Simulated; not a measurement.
## CuI (F-43m): how ε∞ follows the gap

The empty bands of CuI (F-43m) are shifted up rigidly by Δ, and ε∞ is computed for each shift.

It takes space group F-43m (No. 216, cubic). The conventional cell has a = 6.063 Å, b = 6.063 Å, c = 6.063 Å, α = 90.00°, β = 90.00°, γ = 90.00°. Around I on site a lie 4 Cu at 2.63 Å. Cu on site c has 4 I at 2.63 Å as nearest neighbours.

Method: PBE, independent particles, k-mesh 6×6×6 with interpolation inside its cells, Gaussian parameter 0.1 eV.

Launch of the response step: `dft run input.yaml --threads 4 --pin off --max-ram 8192MiB --backend cpu --events-out ev --progress --plain --runs-dir out`. The series took 45 s in all, on 4 threads of Intel(R) Xeon(R) Processor @ 2.70GHz (shared host).

| Δ (eV) | ε∞ |
| --- | --- |
| 0.00 | 6.796 |
| 0.40 | 6.338 |
| 0.80 | 5.963 |
| 1.20 | ? |
| 1.60 | 5.377 |
| 2.00 | 5.140 |

With one effective transition at E₀ and fixed dipole strength, ε∞ − 1 = A/(E₀ + Δ), so 1/(ε∞ − 1) is linear in Δ.

Working, on the rows shown:

| x = Δ (eV) | y = 1/(ε∞ − 1) |
| --- | --- |
| 0 | 0.172533 |
| 0.4 | 0.187336 |
| 0.8 | 0.201491 |
| 1.6 | 0.228467 |
| 2 | 0.241546 |

Means: x̄ = 0.96, ȳ = 0.20627. Σ(x − x̄)(y − ȳ) = 0.09465, Σ(x − x̄)² = 2.752. Slope = 0.09465 / 2.752 = 0.03439; intercept = ȳ − slope · x̄ = 0.17326. Turned back into ε∞, the line misses the rows shown by at most 0.024.

**Question.** What does the fit predict for the withheld row, and how well does it do?

**Answer.** At x = 1.2 the line gives y = 0.21453, that is 5.661. The run gave 5.647, so the interpolation is off by 0.014, 0.9 % of the range in the table.

Refitted with all rows, the slope is 0.03444 and the intercept 0.17332. These give E₀ = intercept/slope = 5.0 eV, far above the least direct gap of 1.12 eV: most of the screening comes from transitions well over the edge. Over the first step ε∞ falls by 17 % per eV. The cell comes from an older database entry, whose edges can be off by a per cent or so. Excitons are left out and so are local fields; PBE gaps are as a rule too small. Spin-orbit coupling is left out.
